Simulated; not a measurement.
# RbCl (Fm-3m): from the cell to its phonons

Task: relax RbCl (Fm-3m), then find its harmonic phonons.

Method: DFT PBE, scalar-relativistic, plane waves, PAW.

The database entry behind the starting cell differs from later determinations by our own check (about 0.5 % short), so it need not match the best structure at ambient conditions.

## Step 1: The structure

It takes space group Fm-3m (No. 225, cubic). The conventional cell has a = 6.548 Å, b = 6.548 Å, c = 6.548 Å, α = 90.00°, β = 90.00°, γ = 90.00°. Rb has 6 Cl at 3.27 Å nearest. Nearest to Cl lie 6 Rb at 3.27 Å. Farther neighbours and most contacts between anions are not listed.

## Step 2: Relaxation

Harmonic phonons are second derivatives at a point where the forces vanish, and they are wanted at zero stress, so atoms and cell are relaxed first.

input.yaml

```yaml
crystal:
  lattice:
    - [0.0, 3.274, 3.274]
    - [3.274, 0.0, 3.274]
    - [3.274, 3.274, 0.0]
  atoms:
    - { symbol: Rb, position: [0.0, 0.0, 0.0] }
    - { symbol: Cl, position: [0.5, 0.5, 0.5] }
kpoints:
  mp_grid: { grid: [6, 6, 6] }
hamiltonian:
  xc: pbe
scf:
  occupations: { method: gaussian, width: 0.02 }
output:
  forces: true
  stress: true
  eigenvalues: true
relax:
  adjacent_minimum: "off"
  f_tol: 0.005
  max_steps: 80
  cell: { stress_tol: 0.05 }
```

Run with:

```sh
> dft run input.yaml --threads 4 --pin off --max-ram 7168MiB --backend cpu --events-out ev --progress --plain --runs-dir out
```

Numbers of over 12 decimals in the logs are rounded to 6 here.

What it wrote:

```text
Engine: dft, aarch64-unknown-linux-gnu
Pseudopotentials: kind: paw
Pseudopotential: Rb, paw, valence charge 9, recommended cutoff 420 eV (normal), Rb.paw
Pseudopotential: Cl, paw, valence charge 7, recommended cutoff 420 eV (normal), Cl.paw
Functional definition: PBE
  parameter kappa = 0.804
  parameter beta = 0.066725
  exchange = pbe_x(kappa = kappa, mu = beta*pi^2/3)
  correlation = pbe_c(beta = beta)
Crystal: 2 atoms, lattice volume = 70.189 Å³
Basis set: ecut = 420 eV, 1363 PW (Γ), exchange–correlation on 64×64×64 points (8 copies of the dense FFT grid, shifted against one another)
Bands: 12, of which v1, the nominal top of the filled ones, is band 8 counted from 1 (7 counted from 0)
Symmetry: 48 space group operations
Space group: Fm-3m (ITA 225), of the structure as read, at distance tolerance 4.1e-5 Å
k-points: 16 of 216
Non-local potential: Rb, projectors of the file, l = 0: 3, l = 1: 2, l = 2: 2
Non-local potential: Cl, projectors of the file, l = 0: 2, l = 1: 2, l = 2: 2
PAW form: soft (Blöchl's): semilocal exchange-correlation on the pseudo side does not see the compensation charge
PAW one-centre angular grid: Rb, 110 points (default); XC on 64 Gauss nodes
PAW one-centre angular grid: Cl, 110 points (default); XC on 64 Gauss nodes
Initial density: superposition of atomic densities (neutral atoms: chi_scale 0, normalization atom), corrected by the library's trained network
Initial wavefunctions: pseudopotential atomic-orbital guess
Functional: x = pbe(κ = 0.804, μ = 0.219515), c = pbe(β = 0.066725)
SCF iter   1: F=—  HF=-4350.748126 eV  |F-HF|=—  |Δ(HF+E_count)|=         —  Δρ=2.33e-4  dr2=5.29e-5  ethr=1.77e-3  ⟨swp⟩=8.2  Hψ=1370  notcnv=0
preconditioner: auto → none  [insulator: Δε(μ)=5.044 eV  Ē_g=13.826 eV  σ=0.020 eV  W_gap=1.00  n_scr=14 (ndim 8)  ℏωp=16.6 eV  f_vac=0.096  D(μ)=0.00/eV (n_scr^D=0)  ε∞_Penn≈2.4]
SCF iter   2: F=—  HF=-4350.748415 eV  |F-HF|=—  |Δ(HF+E_count)|=   2.89e-4  Δρ=9.44e-5  dr2=4.91e-6  ethr=3.31e-7  ⟨swp⟩=3.4  Hψ=601  notcnv=0
SCF iter   3: F=—  HF=-4350.748426 eV  |F-HF|=—  |Δ(HF+E_count)|=   1.10e-5  Δρ=3.12e-5  dr2=3.37e-7  ethr=3.07e-8  ⟨swp⟩=2.0  Hψ=303  notcnv=0
iter 4 did not close the SCF: its close was put off for the readings that it lacked (scf_convergence_deferred on its scf_iter line)
SCF iter   4: F=-4350.748427 eV  HF=-4350.748427 eV  |F-HF|=1.93e-8  |Δ(HF+E_count)|=   1.54e-6  Δρ=8.83e-6  dr2=9.88e-8  ethr=2.10e-9  ⟨swp⟩=2.0  Hψ=304  notcnv=0
iter 5 did not close the SCF: its close was put off for the readings that it lacked (scf_convergence_deferred on its scf_iter line)
SCF iter   5: F=-4350.748427 eV  HF=-4350.748427 eV  |F-HF|=2.71e-9  |Δ(HF+E_count)|=   2.08e-8  Δρ=1.49e-6  dr2=9.18e-10  ethr=6.18e-10  ⟨swp⟩=2.0  Hψ=300  notcnv=0
SCF iter   6: F=-4350.748427 eV  HF=-4350.748427 eV  |F-HF|=3.31e-10  |Δ(HF+E_count)|=   3.04e-9  Δρ=4.11e-7  dr2=3.83e-11  ethr=5.74e-12  ⟨swp⟩=1.9  Hψ=572  notcnv=0
SCF 1 converged in 6 iterations: F = -4350.748427 eV  dr2 = 3.83e-11
  greatest PAW one-centre occupation: 0.973 electrons in one spin orbital (limit 2), on the Rb atom at site 0 (counted from 0), in its partial waves of l = 0
relax step   1: F+E_penalty+E_count = -4350.74842742 eV  Δ(F+E_penalty+E_count) = +0.000e0 eV  max|allowed force component| = 3.524e-29 eV/Å  Δτ_max = 0.0000 Å  P = +1.150 GPa  Ω = 70.189 Å³  (6 SCF iters, dr2 threshold 1.00e-7 eV, accepted)
Crystal: 2 atoms, lattice volume = 72.663 Å³
Basis set: ecut = 420 eV, 1411 PW (Γ), exchange–correlation on 64×64×64 points (8 copies of the dense FFT grid, shifted against one another)
Initial density: handed on by an earlier stage of this run
Initial wavefunctions: those handed on with the density
iter 1 solved again at ethr=6.72e-6 eV; its pass at ethr=3.10e-3 eV (dr2=1.07e-3 eV) is discarded
SCF iter   1: F=—  HF=-4350.761429 eV  |F-HF|=—  |Δ(HF+E_count)|=         —  Δρ=7.39e-4  dr2=1.01e-3  ethr=6.72e-6  ⟨swp⟩=1.7  Hψ=1485  notcnv=0
preconditioner: auto → none  [insulator: Δε(μ)=4.984 eV  Ē_g=13.762 eV  σ=0.020 eV  W_gap=1.00  n_scr=14 (ndim 8)  ℏωp=16.3 eV  f_vac=0.109  D(μ)=0.00/eV (n_scr^D=0)  ε∞_Penn≈2.4]
SCF iter   2: F=—  HF=-4350.761129 eV  |F-HF|=—  |Δ(HF+E_count)|=   3.00e-4  Δρ=3.97e-4  dr2=1.12e-4  ethr=6.34e-6  ⟨swp⟩=3.1  Hψ=374  notcnv=0
SCF iter   3: F=—  HF=-4350.761144 eV  |F-HF|=—  |Δ(HF+E_count)|=   1.53e-5  Δρ=1.53e-4  dr2=1.69e-5  ethr=7.00e-7  ⟨swp⟩=2.0  Hψ=243  notcnv=0
SCF iter   4: F=—  HF=-4350.761158 eV  |F-HF|=—  |Δ(HF+E_count)|=   1.36e-5  Δρ=6.23e-5  dr2=3.75e-6  ethr=1.06e-7  ⟨swp⟩=2.1  Hψ=230  notcnv=0
SCF iter   5: F=-4350.761161 eV  HF=-4350.761161 eV  |F-HF|=2.30e-7  |Δ(HF+E_count)|=   2.56e-6  Δρ=1.37e-5  dr2=1.84e-7  ethr=1.25e-9  ⟨swp⟩=4.2  Hψ=1115  notcnv=0
SCF 2 converged in 5 iterations: F = -4350.761161 eV  dr2 = 1.84e-7
relax step   2: F+E_penalty+E_count = -4350.76116080 eV  Δ(F+E_penalty+E_count) = -1.273e-2 eV  max|allowed force component| = 2.186e-30 eV/Å  Δτ_max = 0.0000 Å  P = +0.520 GPa  Ω = 72.663 Å³  energy of the carried Pulay correction = -1.056e-5 eV  (5 SCF iters, dr2 threshold 2.00e-7 eV, accepted)
Crystal: 2 atoms, lattice volume = 74.841 Å³
Basis set: ecut = 420 eV, 1459 PW (Γ), exchange–correlation on 64×64×64 points (8 copies of the dense FFT grid, shifted against one another)
iter 1 solved again at ethr=5.03e-6 eV; its pass at ethr=3.10e-3 eV (dr2=8.05e-4 eV) is discarded
SCF iter   1: F=—  HF=-4350.765219 eV  |F-HF|=—  |Δ(HF+E_count)|=         —  Δρ=6.47e-4  dr2=8.08e-4  ethr=5.03e-6  ⟨swp⟩=1.4  Hψ=1485  notcnv=0
preconditioner: auto → none  [insulator: Δε(μ)=4.887 eV  Ē_g=13.692 eV  σ=0.020 eV  W_gap=1.00  n_scr=14 (ndim 8)  ℏωp=16.1 eV  f_vac=0.118  D(μ)=0.00/eV (n_scr^D=0)  ε∞_Penn≈2.4]
SCF iter   2: F=—  HF=-4350.764977 eV  |F-HF|=—  |Δ(HF+E_count)|=   2.42e-4  Δρ=3.51e-4  dr2=9.08e-5  ethr=5.03e-6  ⟨swp⟩=2.8  Hψ=363  notcnv=0
SCF iter   3: F=—  HF=-4350.764993 eV  |F-HF|=—  |Δ(HF+E_count)|=   1.64e-5  Δρ=1.36e-4  dr2=1.38e-5  ethr=5.67e-7  ⟨swp⟩=2.0  Hψ=240  notcnv=0
SCF iter   4: F=—  HF=-4350.765004 eV  |F-HF|=—  |Δ(HF+E_count)|=   1.08e-5  Δρ=4.87e-5  dr2=2.40e-6  ethr=8.65e-8  ⟨swp⟩=2.2  Hψ=233  notcnv=0
SCF iter   5: F=-4350.765006 eV  HF=-4350.765006 eV  |F-HF|=1.48e-7  |Δ(HF+E_count)|=   1.79e-6  Δρ=9.48e-6  dr2=9.33e-8  ethr=1.25e-9  ⟨swp⟩=4.0  Hψ=1104  notcnv=0
SCF 3 converged in 5 iterations: F = -4350.765006 eV  dr2 = 9.33e-8
relax step   3: F+E_penalty+E_count = -4350.76500584 eV  Δ(F+E_penalty+E_count) = -3.845e-3 eV  max|allowed force component| = 1.722e-29 eV/Å  Δτ_max = 0.0000 Å  P = +0.059 GPa  Ω = 74.841 Å³  energy of the carried Pulay correction = -1.956e-5 eV  (5 SCF iters, dr2 threshold 2.00e-7 eV, accepted)
[...]
relax step   4: F+E_penalty+E_count = -4350.76506210 eV  Δ(F+E_penalty+E_count) = -5.627e-5 eV  max|allowed force component| = 5.736e-30 eV/Å  Δτ_max = 0.0000 Å  P = +0.004 GPa  Ω = 75.132 Å³  energy of the carried Pulay correction = -2.074e-5 eV  (5 SCF iters, dr2 threshold 8.84e-9 eV, accepted)
Initial wavefunctions: pseudopotential atomic-orbital guess (no wavefunctions were taken with the density)
iter 1 solved again at ethr=1.07e-6 eV; its pass at ethr=3.10e-3 eV (dr2=1.71e-4 eV) is discarded
SCF iter   1: F=—  HF=-4350.765093 eV  |F-HF|=—  |Δ(HF+E_count)|=         —  Δρ=2.22e-5  dr2=3.44e-8  ethr=1.07e-6  ⟨swp⟩=3.2  Hψ=1921  notcnv=0
eigensolver tolerance schedule: the retry pair's looser diagonalisation over-reported the residual by 4977.12 of it (diagonalisation noise at an unbounded share of the residual, at the tolerance the schedule requests for it); recorded, not acted on — ethr = c·dr2/N_el stays at c = 1.0e-1
preconditioner: auto → none  [insulator: Δε(μ)=4.835 eV  Ē_g=13.672 eV  σ=0.020 eV  W_gap=1.00  n_scr=14 (ndim 8)  ℏωp=16.0 eV  f_vac=0.111  D(μ)=0.00/eV (n_scr^D=0)  ε∞_Penn≈2.4]
SCF iter   2: F=—  HF=-4350.765097 eV  |F-HF|=—  |Δ(HF+E_count)|=   4.53e-6  Δρ=1.09e-5  dr2=8.49e-9  ethr=2.15e-10  ⟨swp⟩=3.0  Hψ=383  notcnv=0
SCF iter   3: F=—  HF=-4350.765099 eV  |F-HF|=—  |Δ(HF+E_count)|=   2.05e-6  Δρ=2.14e-6  dr2=3.59e-9  ethr=5.30e-11  ⟨swp⟩=2.0  Hψ=304  notcnv=0
SCF iter   4: F=—  HF=-4350.765099 eV  |F-HF|=—  |Δ(HF+E_count)|=   1.51e-8  Δρ=4.44e-7  dr2=1.14e-10  ethr=2.25e-11  ⟨swp⟩=2.0  Hψ=239  notcnv=0
SCF iter   5: F=-4350.765099 eV  HF=-4350.765099 eV  |F-HF|=9.09e-13  |Δ(HF+E_count)|=  2.94e-10  Δρ=9.24e-8  dr2=7.10e-12  ethr=1.00e-12  ⟨swp⟩=7.4  Hψ=992  notcnv=0
SCF 5 converged in 5 iterations: F = -4350.765099 eV  dr2 = 7.10e-12
relax step   5: F+E_penalty+E_count = -4350.76509947 eV  Δ(F+E_penalty+E_count) = -3.737e-5 eV  max|allowed force component| = 5.407e-30 eV/Å  Δτ_max = 0.0000 Å  P = +0.005 GPa  Ω = 75.132 Å³  stress off target by 5.21e-3 GPa  SCF on the basis re-selected at this cell (its energy is not comparable with the rows above)  (5 SCF iters)
basis re-selected at this cell: Δ(F+E_penalty+E_count) = -3.737e-5 eV, ΔP = +0.001 GPa vs the last step (what re-selecting the basis moved, of the pressure what is left beyond the Pulay correction that the steps carried, after the strain that the cell walked since its last selection, with what the two solves' SCF thresholds leave and, on support functions, any second-order correction that the steps lacked; it is no m [...]
SCF converged after 5 iterations
Free energy (F): -4350.765099 eV
Harris-Foulkes:  -4350.765099 eV  (|F-HF|=9.09e-13)
Internal energy: -4350.765099 eV  (E = F + TS)
E sigma→0 (E₀):  -4350.765099 eV
Fermi energy:    3.081795 eV
--- Per-component energies (eV) ---
  E_band       = -112.059808
  E_kinetic    = 354.429506
  E_local      = -830.921858  (includes V_loc(G=0)·N_el)
  E_nonlocal   = 201.512466
  E_hartree    = 228.466759
  E_xc         = -238.685788
  E_vxc        = -260.148409  (∫ρ·V_xc dr)
  E_paw        = -3277.314866  (= ΣΔE_a)
  E_vpaw       = -33.865133  (= ΣTr[D̂ρ^β])
  E_aug_tail   = 0.000089  (compensation charges beyond the density's cutoff)
  E_ewald      = -788.251409
  E_smearing   = -0.000000  (= −TS)
  E_closure    = 0.000000  (closes the sum)
  Σ components = -4350.765099   (vs F -4350.765099, Δ=0.00e0)
--- Forces (eV/Å), atoms counted from 1 ---
  atom   1  Rb    -0.00000000     0.00000000     0.00000000
  atom   2  Cl     0.00000000    -0.00000000    -0.00000000
  max |Σ_I F_I| component: 1.02e-29 eV/Å
--- Stress (GPa, compression-positive) ---
        0.005214      -0.000000      -0.000000
       -0.000000       0.005214      -0.000000
       -0.000000      -0.000000       0.005214
  P = ⅓ Tr σ = 0.0052 GPa (0.052 kbar)
--- Band table (eV; the first three rows and the last of 16) ---
  k-point 0: bands = [... 4 lower, -7.4343, 0.6640, 0.6640, 0.6640, 5.4995, 8.6089, 8.6089, 8.6089]
  k-point 1: bands = [... 4 lower, -7.4304, 0.4320, 0.5869, 0.5869, 6.0873, 8.4314, 8.9338, 8.9338]
  k-point 2: bands = [... 4 lower, -7.4229, 0.0464, 0.4403, 0.4403, 7.3815, 8.3791, 9.8273, 9.8273]
  k-point 15: bands = [... 4 lower, -7.4501, 0.3405, 0.3804, 0.4871, 7.5437, 9.0598, 9.2072, 10.2551]
--- Relaxed structure (4 steps of the walk, 4 accepted, 1 SCFs on fresh bases) ---
  F+E_penalty+E_count = -4350.76509947 eV   max|allowed force component| = 5.407e-30 eV/Å   (the final SCF, on the basis selected at the relaxed cell)
  cell:  # Å, volume = 75.1319 Å³
    - [0, 3.349126, 3.349126]
    - [3.349126, 0, 3.349126]
    - [3.349126, 3.349126, 0]
  atoms:
    - { symbol: Rb, position: [0, 0, 0] }
    - { symbol: Cl, position: [0.5, 0.5, 0.5] }
```

The job ended after 2.1 s (4 threads of Arm Neoverse V1, shared host; peak memory 0.32 GiB).

The steps of the relaxation:

```
step  energy less that of the first step (eV)  largest force component (eV/Å)  pressure (GPa)  volume (Å³)
   1                                   0.0000                          0.0000            1.15        70.19
   2                                  -0.0127                          0.0000            0.52        72.66
   3                                  -0.0166                          0.0000            0.06        74.84
   4                                  -0.0166                          0.0000            0.00        75.13
  5*                                  -0.0167                          0.0000            0.01        75.13
```

Relaxation steps marked * repeat the geometry before them on a plane-wave basis chosen anew for their cell, so energy and pressure can jump there.

Forces are held to the 48 operations that the run works with; a distortion that breaks them can't arise in this run.

```
conventional cell, symmetrised  before  after  change
                         a (Å)   6.548  6.698  +2.3 %
                         b (Å)   6.548  6.698  +2.3 %
                         c (Å)   6.548  6.698  +2.3 %
              volume (Å³/atom)   35.09  37.57  +7.0 %
```

Final coordinates:

```xyz
2
Lattice="0.0000 3.3491 3.3491 3.3491 0.0000 3.3491 3.3491 3.3491 0.0000" Properties=species:S:1:pos:R:3 pbc="T T T"
Rb    0.0000    0.0000    0.0000
Cl    3.3491    3.3491    3.3491
```

Numbers from this step:

* pressure: 0.005214 GPa
* gap on the k-mesh: 4.835 eV
* volume per atom: 37.57 Å³
* direct gap on mesh: 4.835 eV

In this step the volume went from 35.09 to 37.57 Å³/atom.

## Step 3: Relaxing to small forces for the phonons

Phonons need a cell at rest on their own settings, so the relaxation is repeated with tight tolerances on forces and stress on the k mesh and occupations of the first response run.

input.yaml

```yaml
crystal:
  lattice:
    - [0.0, 3.349126005, 3.349126005]
    - [3.349126005, 0.0, 3.349126005]
    - [3.349126005, 3.349126005, 0.0]
  atoms:
    - { symbol: Rb, position: [0.0, 0.0, 0.0] }
    - { symbol: Cl, position: [0.5, 0.5, 0.5] }
kpoints:
  mp_grid: { grid: [8, 8, 8] }
hamiltonian:
  xc: pbe
scf:
  occupations: { method: fixed }
output:
  forces: true
  stress: true
  eigenvalues: true
relax:
  adjacent_minimum: "off"
  f_tol: 0.001
  max_steps: 60
  cell: { stress_tol: 0.01 }
```

What it wrote:

```text
[...]
Crystal: 2 atoms, lattice volume = 75.132 Å³
Basis set: ecut = 420 eV, 1459 PW (Γ), exchange–correlation on 64×64×64 points (8 copies of the dense FFT grid, shifted against one another)
Bands: 12, of which v1, the nominal top of the filled ones, is band 8 counted from 1 (7 counted from 0)
Symmetry: 48 space group operations
[...]
k-points: 29 of 512
[...]
k-point 28: bands = [... 4 lower, -7.4277, 0.2702, 0.4280, 0.4280, 8.2500, 8.2500, 9.7326, 9.7864]
--- Relaxed structure (1 steps of the walk, 1 accepted, 1 SCFs on fresh bases) ---
[...]
cell:  # Å, volume = 75.1319 Å³
    - [0.0, 3.349126005, 3.349126005]
    - [3.349126005, 0.0, 3.349126005]
    - [3.349126005, 3.349126005, 0.0]
  atoms:
    - { symbol: Rb, position: [0.0, 0.0, 0.0] }
    - { symbol: Cl, position: [0.5, 0.5, 0.5] }
[key lines of the parts left out:]
SCF converged after 7 iterations
Free energy (F): -4350.765100 eV
Fermi energy:    0.664043 eV
P = ⅓ Tr σ = 0.0052 GPa (0.052 kbar)
```

Elapsed: 1.5 s, on 4 threads; peak memory 0.34 GiB.

Little changed from the start: no atom moved by 0.005 Å and no cell edge by 0.1 %.

Numbers from this step:

```
pressure : 0.005207 GPa
```

The forces vanish by symmetry and the pressure is 0.005 GPa, within the tolerances set. The cell now holds 37.57 Å³/atom.

(Part 1 of 3 ends here.)

[Logs are printed without paths, hosts, clocks, repeated set-up lines and the standing remarks that a program may print on its own settings, such as how far it seeks lower states.]

[Hosts, paths, dates, database ids (printed as entryN), source tags and the programs' standing remarks are cut or masked in the printed files.]
